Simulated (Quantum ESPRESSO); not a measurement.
# Magnetic state of Ba2FeReO6 from several starts, part 3 of 3

Does Ba2FeReO6 prefer parallel or opposed moments, or none?

Quantum ESPRESSO 7.5; PBE with U = 4.5 eV on Fe d and U = 1.5 eV on Re d (ortho-atomic projectors); plane waves with GBRV 1.5 PBE potentials, no spin-orbit coupling.

So far, absolute magnetization (μB): step 2 (run 1, typed as ferro ++) 5.24; step 3 (start 2: ferri +−) 5.88.

## (5) An input with a fault

One input was spoiled on purpose, to see how the program answers.

The input, pw.in:

```
&CONTROL
  calculation = 'scf'
  prefix = 'pwscf'
  outdir = './tmp'
  pseudo_dir = './pseudo'
  disk_io = 'nowf'
/
&SYSTEM
  ibrav = 0
  nat = 10
  ntyp = 4
  ecutwfc = 12
  ecutrho = 280
  nbnd = 60
  occupations = 'smearing'
  smearing = 'fd'
  degauss = 0.00367493
  nspin = 2
  starting_magnetization(1) = 0
  starting_magnetization(2) = 0.25
  starting_magnetization(3) = 0.1333
  starting_magnetization(4) = 0
/
&ELECTRONS
  conv_thr = 2d-08
  electron_maxstep = 50
  mixing_beta = 0.3
/
ATOMIC_SPECIES
Ba    137.3270 ba_pbe_v1.uspp.F.UPF
Fe     55.8450 fe_pbe_v1.5.uspp.F.UPF
Re    186.2070 re_pbe_v1.2.uspp.F.UPF
O      15.9990 o_pbe_v1.2.uspp.F.UPF
CELL_PARAMETERS angstrom
   0.0000000000    4.0796711311    4.0796711311
   4.0796711311    0.0000000000    4.0796711311
   4.0796711311    4.0796711311    0.0000000000
ATOMIC_POSITIONS crystal
Ba      0.2500000000    0.2500000000    0.2500000000
Ba      0.7500000000    0.7500000000    0.7500000000
Fe      0.0000000000    0.0000000000    0.0000000000
Re      0.5000000000    0.5000000000    0.5000000000
O       0.7431390000    0.2568610000    0.7431390000
O       0.2568610000    0.7431390000    0.2568610000
O       0.2568610000    0.7431390000    0.7431390000
O       0.2568610000    0.2568610000    0.7431390000
O       0.7431390000    0.2568610000    0.2568610000
O       0.7431390000    0.7431390000    0.2568610000
K_POINTS automatic
6 6 6 0 0 0
HUBBARD {ortho-atomic}
U Fe-3d 4.5000
U Re-5d 1.5000
```

On the command line:

```bash
OMP_NUM_THREADS=1 mpirun -n 4 pw.x -nk 4 -in pw.in > pw.out
```

The program printed:

```text
[banner, memory and clock lines left out]
Program PWSCF v.7.5 starts

     Message from routine setup:
     using ibrav=0 with symmetry is DISCOURAGED, use correct ibrav instead

     bravais-lattice index     =            0
     lattice parameter (alat)  =      10.9028  a.u.
     unit-cell volume          =     916.4358 (a.u.)^3
     number of atoms/cell      =           10
     number of atomic types    =            4
     number of electrons       =        87.00
     number of Kohn-Sham states=           60
     kinetic-energy cutoff     =      12.0000  Ry
     charge density cutoff     =     280.0000  Ry
     scf convergence threshold =      2.0E-08
     mixing beta               =       0.3000
     number of iterations used =            8  plain     mixing
     Exchange-correlation= SLA  PW   PBE  PBE
                           (   1   4   3   4   0   0   0)
     Hubbard projectors: ortho-atomic
     Hubbard parameters of DFT+U (Dudarev formulation) in eV:
     U(Fe-3d) =  4.5000
     U(Re-5d) =  1.5000

     Internal variables: lda_plus_u =T, lda_plus_u_kind = 0

     Internal variables: orbital_resolved =F, hub_pot_fix =F, apply_U = F

     [... lines left out ...]
     PseudoPot. # 1 for Ba read from file:
     ba_pbe_v1.uspp.F.UPF
     Pseudo is Ultrasoft + core correction, Zval = 10.0

     PseudoPot. # 2 for Fe read from file:
     fe_pbe_v1.5.uspp.F.UPF
     Pseudo is Ultrasoft + core correction, Zval = 16.0

     PseudoPot. # 3 for Re read from file:
     re_pbe_v1.2.uspp.F.UPF
     Pseudo is Ultrasoft + core correction, Zval = 15.0

     PseudoPot. # 4 for O  read from file:
     o_pbe_v1.2.uspp.F.UPF
     Pseudo is Ultrasoft + core correction, Zval =  6.0

     atomic species   valence    mass     pseudopotential
     Ba               10.00   137.32700     Ba( 1.00)
     Fe               16.00    55.84500     Fe( 1.00)
     Re               15.00   186.20700     Re( 1.00)
     O                 6.00    15.99900     O ( 1.00)

     Starting magnetic structure
     atomic species   magnetization
     Ba              0.000
     Fe              0.250
     Re              0.133
     O               0.000

     48 Sym. Ops., with inversion, found

   Cartesian axes

     site n.     atom                  positions (alat units)
         1        Ba     tau(   1) = (   0.3535534   0.3535534   0.3535534  )
         2        Ba     tau(   2) = (   1.0606602   1.0606602   1.0606602  )
         3        Fe     tau(   3) = (   0.0000000   0.0000000   0.0000000  )
         4        Re     tau(   4) = (   0.7071068   0.7071068   0.7071068  )
         5        O      tau(   5) = (   0.7071068   1.0509573   0.7071068  )
         6        O      tau(   6) = (   0.7071068   0.3632563   0.7071068  )
         7        O      tau(   7) = (   1.0509573   0.7071068   0.7071068  )
         8        O      tau(   8) = (   0.7071068   0.7071068   0.3632563  )
         9        O      tau(   9) = (   0.3632563   0.7071068   0.7071068  )
        10        O      tau(  10) = (   0.7071068   0.7071068   1.0509573  )

     number of k points=    16  Fermi-Dirac smearing, width (Ry)=  0.0037

     Dense  grid:    72377 G-vectors     FFT dimensions: (  60,  60,  60)

     Smooth grid:     5065 G-vectors     FFT dimensions: (  25,  25,  25)

     Check: negative core charge=   -0.000011
     Generating pointlists ...
     new r_m :   0.2063 (alat units)  2.2491 (a.u.) for type    1
     new r_m :   0.1498 (alat units)  1.6337 (a.u.) for type    2
     new r_m :   0.1418 (alat units)  1.5464 (a.u.) for type    3
     new r_m :   0.1418 (alat units)  1.5464 (a.u.) for type    4

     Initial potential from superposition of free atoms

     starting charge      85.4699, renormalised to      87.0000

     negative rho (up, down):  1.700E-01 1.524E-01

     STARTING HUBBARD OCCUPATIONS:

     =================== HUBBARD OCCUPATIONS ===================
     ------------------------ ATOM    3 ------------------------
     Tr[ns(  3)] (up, down, total) =   5.00000  0.00000  5.00000
     Atomic magnetic moment for atom   3 =   5.00000
     [... lines left out ...]
     ------------------------ ATOM    4 ------------------------
     Tr[ns(  4)] (up, down, total) =   4.50000  0.00000  4.50000
     Atomic magnetic moment for atom   4 =   4.50000
     [... lines left out ...]
     Number of occupied Hubbard levels =    9.5000

     Atomic wfc used for Hubbard projectors are orthogonalized

     Starting wfcs are   76 randomized atomic wfcs

     Self-consistent Calculation

     iteration #  1     ecut=    12.00 Ry     beta= 0.30
     Davidson diagonalization with overlap
     ethr =  1.00E-02,  avg # of iterations =  4.0

     =================== HUBBARD OCCUPATIONS ===================
     ------------------------ ATOM    3 ------------------------
     Tr[ns(  3)] (up, down, total) =   2.38338  0.35931  2.74269
     Atomic magnetic moment for atom   3 =   2.02407
     [... lines left out ...]
     ------------------------ ATOM    4 ------------------------
     Tr[ns(  4)] (up, down, total) =   2.54744  1.53291  4.08035
     Atomic magnetic moment for atom   4 =   1.01453
     [... lines left out ...]
     Number of occupied Hubbard levels =    6.8230

     negative rho (up, down):  1.595E-01 1.513E-01

     total energy              =    -745.66013953 Ry
     estimated scf accuracy    <      22.12229198 Ry

     total magnetization       =     3.54 Bohr mag/cell
     absolute magnetization    =     3.79 Bohr mag/cell

     [... further iterations left out ...]

     iteration # 19     ecut=    12.00 Ry     beta= 0.30
     Davidson diagonalization with overlap
     ethr =  2.17E-10,  avg # of iterations =  1.8

     negative rho (up, down):  1.505E-01 1.598E-01

     Magnetic moment per site  (integrated on atomic sphere of radius R)
     atom   1 (R=0.206)  charge=  7.0064  magn=  0.0058
     atom   2 (R=0.206)  charge=  7.0064  magn=  0.0058
     atom   3 (R=0.150)  charge= 13.4829  magn= -0.0188
     atom   4 (R=0.142)  charge=  9.1527  magn=  0.3713
     atom   5 (R=0.142)  charge=  5.3433  magn=  0.0154
     atom   6 (R=0.142)  charge=  5.3433  magn=  0.0154
     atom   7 (R=0.142)  charge=  5.3433  magn=  0.0154
     atom   8 (R=0.142)  charge=  5.3433  magn=  0.0154
     atom   9 (R=0.142)  charge=  5.3433  magn=  0.0154
     atom  10 (R=0.142)  charge=  5.3433  magn=  0.0154

     End of self-consistent calculation

     =================== HUBBARD OCCUPATIONS ===================
     ------------------------ ATOM    3 ------------------------
     Tr[ns(  3)] (up, down, total) =   3.46472  3.49173  6.95645
     Atomic magnetic moment for atom   3 =  -0.02701
     [... lines left out ...]
     ------------------------ ATOM    4 ------------------------
     Tr[ns(  4)] (up, down, total) =   2.76604  2.03964  4.80568
     Atomic magnetic moment for atom   4 =   0.72639
     [... lines left out ...]
     Number of occupied Hubbard levels =   11.7621

     [... lines left out ...]
     the Fermi energy is    13.2635 ev

!    total energy              =    -747.25133291 Ry
     estimated scf accuracy    <          9.8E-09 Ry
     smearing contrib. (-TS)   =      -0.00197035 Ry
     internal energy E=F+TS    =    -747.24936256 Ry

     The total energy is F=E-TS. E is the sum of the following terms:
     one-electron contribution =    -238.92883138 Ry
     hartree contribution      =     159.76383727 Ry
     xc contribution           =    -173.23028677 Ry
     ewald contribution        =    -495.17863053 Ry
     Hubbard energy            =       0.32454886 Ry

     total magnetization       =     0.87 Bohr mag/cell
     absolute magnetization    =     0.97 Bohr mag/cell

     convergence has been achieved in  19 iterations
```

It took 28 s on 4 MPI ranks of Intel Xeon 6975P-C (Granite Rapids), shared host; peak memory 1.2 GiB; 1.9 min of CPU time.

The run converged, but its input is faulty, so its numbers are not to be trusted.

The fault in the input: a cutoff far too low.

The two runs compared:

```
                   quantity  this run  same start on sound input  difference
        largest moment (μB)   0.37131                     3.8584       -3.49
         magnetization (μB)     0.869                      5.193       -4.32
absolute magnetization (μB)     0.968                      5.243       -4.28
```

The two runs differ clearly in the largest moment: 0.371 μB against 3.86 μB.

## (6) Energies of the orders

An order is kept where moments of 0.15 μB or more survive with the typed signs; meshes match where a doubled cell samples the same k points as the first cell.

Ferrimagnetic means that a moment over 0.15 μB on a transition or rare-earth metal, induced ones included, opposes the net moment. Orders:

```
               start    final state  typed order kept  energy over the lowest (meV a seeded atom)  largest site moment (μB)  net moment (μB a cell of the first run)  mesh matched  CPU time (s)
            ferro ++  ferromagnetic               yes                                       209.5                     3.858                                    5.193           yes         265.3
            ferri +-  ferrimagnetic               yes                                           0                     3.889                                        3           yes         212.9
no spin polarisation   non-magnetic                 -                                       978.9                         0                                        0           yes         106.3
```

## (7) Occupations of the corrected shells in the lowest state

Occupations of the Hubbard shells:

```
block  type  shell  spin  electrons             occupation numbers
    3    Fe     3d    up      4.969  0.994 0.994 0.994 0.994 0.994
    3    Fe     3d  down     0.8506  0.141 0.141 0.190 0.190 0.190
    4    Re     5d    up      1.716  0.307 0.307 0.307 0.397 0.397
    4    Re     5d  down      3.041  0.402 0.402 0.746 0.746 0.746
```

## (8) What came out

```yaml
lowest_state_found: ferrimagnetic (from ferri +-)
largest_site_moment: 3.89 μB
next_state_with_moments: ferromagnetic, 210 meV a seeded atom higher
state_without_moments_under_the_same_u: 979 meV a seeded atom higher
```

Under a U the spinless run pays the Hubbard penalty of a partly filled shell, so its energy overstates what forming the moments gains. This is the lowest of 3 collinear or spinless starts, no proof of the ground state. The smearing term is large for its width, so states at the Fermi level are partly filled: at this level the cell is a metal or has a gap of a few widths at most. Degenerate orbitals of a corrected shell are partly filled. Whether a state of lower symmetry lies under this one was not tested; under a U it often does.

[Logs and program files are shortened in this print: banners, set-up blocks, solver, clock and traceback lines can be left out without a mark of their own.]

[Logs are printed without paths, hosts, clocks, repeated set-up lines and the standing remarks that a program may print on its own settings, such as how far it seeks lower states.]

[Hosts, paths, dates, database ids (printed as entryN), source tags and the programs' standing remarks are cut or masked in the printed files.]

[Where a cell is said to come from a database of computed structures, the database is the Materials Project.]
